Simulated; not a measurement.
**Selenium (P3_121, 3 atoms a cell): the PBE gap against the k mesh of the density**

Wanted: the cheapest k mesh of the density that holds the PBE gap of Selenium (P3_121, 3 atoms a cell).

Main program and level: unnamed code; DFT, PBE, plane waves, PAW; PAW set soft_1.

Report form: the programs' logs are mostly left out.

### 1. The structure

It takes space group P3_121 (No. 152, trigonal). Conventional cell: a = 4.366 Å, b = 4.366 Å, c = 4.954 Å, α = 90.00°, β = 90.00°, γ = 120.00°. Nearest to Se lie 2 Se at 2.37 Å.

Structure file:

```cif
data_structure
_symmetry_space_group_name_H-M 'P 1'
_symmetry_Int_Tables_number 1
_cell_length_a 4.3662
_cell_length_b 4.3662
_cell_length_c 4.9536
_cell_angle_alpha 90.000
_cell_angle_beta 90.000
_cell_angle_gamma 120.000
_cell_volume 81.78
loop_
_atom_site_label
_atom_site_type_symbol
_atom_site_fract_x
_atom_site_fract_y
_atom_site_fract_z
_atom_site_occupancy
Se1 Se 0.22540 0.00000 0.33333 1
Se2 Se 0.00000 0.22540 0.66667 1
Se3 Se 0.77460 0.77460 0.00000 1
```

The cell and positions come from the Crystallography Open Database and are kept as given unless a step says otherwise.

### 2. k mesh of the density: 3×3×2

input.yaml reads:

```yaml
crystal:
  lattice:
    - [4.3662, 0.0, 0.0]
    - [-2.1831, 3.781240118, 0.0]
    - [0.0, 0.0, 4.9536]
  atoms:
    - { symbol: Se, position: [0.2254, 0.0, 0.3333333333] }
    - { symbol: Se, position: [0.0, 0.2254, 0.6666666667] }
    - { symbol: Se, position: [0.7746, 0.7746, 0.0] }
kpoints:
  mp_grid: { grid: [3, 3, 2] }
  band_path:
    path:
      - [0.0, 0.0, 0.0]
      - [0.5, 0.0, 0.0]
      - [0.33333333, 0.33333333, 0.0]
      - [0.0, 0.0, 0.5]
      - [0.5, 0.0, 0.5]
      - [0.33333333, 0.33333333, 0.5]
      - [0.349999997, 0.299999997, 0.5]
    npoints: 1
hamiltonian:
  xc: pbe
  pseudopotentials: { kind: paw, paw: { folder: soft_1 } }
scf:
  occupations: { method: fixed }
  n_extra_bands: 5
output:
  eigenvalues: true
  forces: true
  stress: true
```

The run is started by

```sh
dft run input.yaml --threads 3 --pin off --max-ram 92160MiB --backend cuda --events-out ev --progress --plain --runs-dir out --devices 1 --max-vram 13GiB
```

It took 3.3 s on 1 × NVIDIA H100 80GB HBM3 (shared by 6 runs) with 3 threads of AMD EPYC 7R13 (Zen 3), shared host; peak memory 0.94 GiB; 4.7 s of CPU time.

This step gave:

```yaml
pressure: 3.094 GPa
gap: 1.002 eV
valence_top_at: L
conduction_bottom_at: H
least_direct_gap: 1.191 eV
```

The gap is indirect, with the least direct gap 0.19 eV higher.

### 3. k mesh of the density: 6×6×2

Changes to input.yaml since step 2:

```diff
@@ -10,3 +10,3 @@
 kpoints:
-  mp_grid: { grid: [3, 3, 2] }
+  mp_grid: { grid: [6, 6, 2] }
   band_path:
@@ -31 +31,5 @@
   stress: true
+  write_density: true
+  write_potential: true
+  elf: true
+  volumetric_format: npy
```

It took 6.1 s on 1 × NVIDIA H100 80GB HBM3 (shared by 6 runs) with 3 threads; peak memory 0.94 GiB.

This step gave:

```
pressure             : 2.989 GPa
gap                  : 1.008 eV
valence top at       : L
conduction bottom at : H
least direct gap     : 1.197 eV
```

The gap is 1.008 eV, +0.006 eV from the run before at this level.

### 4. k mesh of the density: 6×6×6 (the default)

input.yaml, the sections that differ from step 3:

```yaml
kpoints:
  mp_grid: { grid: [6, 6, 6] }
  band_path:
    path:
      - [[0.0, 0.0, 0.0], [0.5, 0.0, 0.0], [0.33333333, 0.33333333, 0.0], [0.0, 0.0, 0.0], [0.0, 0.0, 0.5], [0.5, 0.0, 0.5], [0.33333333, 0.33333333, 0.5], [0.0, 0.0, 0.5]]
      - [[0.5, 0.0, 0.5], [0.5, 0.0, 0.0]]
      - [[0.33333333, 0.33333333, 0.5], [0.33333333, 0.33333333, 0.0]]
    npoints: 10
scf:
  occupations: { method: fermi_dirac, width: 0.02 }
  n_extra_bands: 5
# crystal, hamiltonian, output: as in step 3
```

Wall time 7.8 s (1 × NVIDIA H100 80GB HBM3 (shared by 6 runs) with 3 threads); peak memory 0.97 GiB; 10 s of CPU time.

Numbers from this step:

```
pressure             : 2.776 GPa
gap                  : 1.022 eV
valence top at       : L
conduction bottom at : H
least direct gap     : 1.211 eV
```

The gap is 1.022 eV, +0.014 eV from the run before at this level.

### 5. k mesh of the density: 12×12×8

input.yaml, the sections that differ from step 4:

```yaml
kpoints:
  mp_grid: { grid: [12, 12, 8] }
  band_path:
    path:
      - [0.0, 0.0, 0.0]
      - [0.5, 0.0, 0.0]
      - [0.33333333, 0.33333333, 0.0]
      - [0.0, 0.0, 0.5]
      - [0.5, 0.0, 0.5]
      - [0.33333333, 0.33333333, 0.5]
      - [0.349999997, 0.299999997, 0.5]
    npoints: 1
scf:
  occupations: { method: fixed }
  n_extra_bands: 5
output:
  eigenvalues: true
  forces: true
  stress: true
# crystal, hamiltonian: as in step 4
```

Elapsed: 30 s, on 1 × NVIDIA H100 80GB HBM3 (shared by 6 runs) with 3 threads; peak memory 0.94 GiB; 77 s of CPU time.

Numbers from this step:

- pressure: 2.773 GPa
- gap: 1.022 eV
- valence top at: L
- conduction bottom at: H
- least direct gap: 1.212 eV

The gap is 1.022 eV, as in the run before at this level.

### 6. The series

Differences are against the last row; a negative gap means that bands overlap, and a run with a band path holds that path's time. Times are wall times on 1 × NVIDIA H100 80GB HBM3 (shared by 6 runs) with 3 threads of AMD EPYC 7R13 (Zen 3), shared host, good to a factor of about two.

| k mesh of the density | gap (eV) | direct gap (eV) | gap error (eV) | energy error (meV/atom) | irreducible k | time |
| --- | --- | --- | --- | --- | --- | --- |
| 3×3×2 | 1.002 | 1.191 | −0.020 | +35.2 | 6 | 3.3 s |
| 6×6×2 | 1.008 | 1.197 | −0.014 | +24.1 | 14 | 6.1 s |
| 6×6×6 | 1.022 | 1.211 | −0.0002 | +0.2 | 34 | 7.8 s |
| 12×12×8 | 1.022 | 1.212 | +0.000 | +0.0 | 131 | 30 s |

### 7. Outcome

```
3×3×2   : 1.002 eV
6×6×2   : 1.008 eV
6×6×6   : 1.022 eV
12×12×8 : 1.022 eV
```

What this shows: The gap holds to 0.02 eV from 6×6×2 on. At 3×3×2 the gap is off by −0.020 eV and the energy by +35 meV/atom. The gap is read over the mesh and added points near the edges, so meshes differ mainly through the density and, for a hybrid, the exchange operator.

[Paths, hosts, dates, memory and timing lines, banners, echoed tables and standing remarks are left out of the program output.]

[Logs are printed without paths, hosts, clocks, repeated set-up lines and the standing remarks that a program may print on its own settings, such as how far it seeks lower states.]

[Runs of the session that timed out or met a known fault of the program may be left out.]

[Cells called generated may have been cut or substituted from an entry of the Crystallography Open Database or the Materials Project.]

[Hosts, paths, dates, database ids (printed as entryN), source tags and the programs' standing remarks are cut or masked in the printed files.]
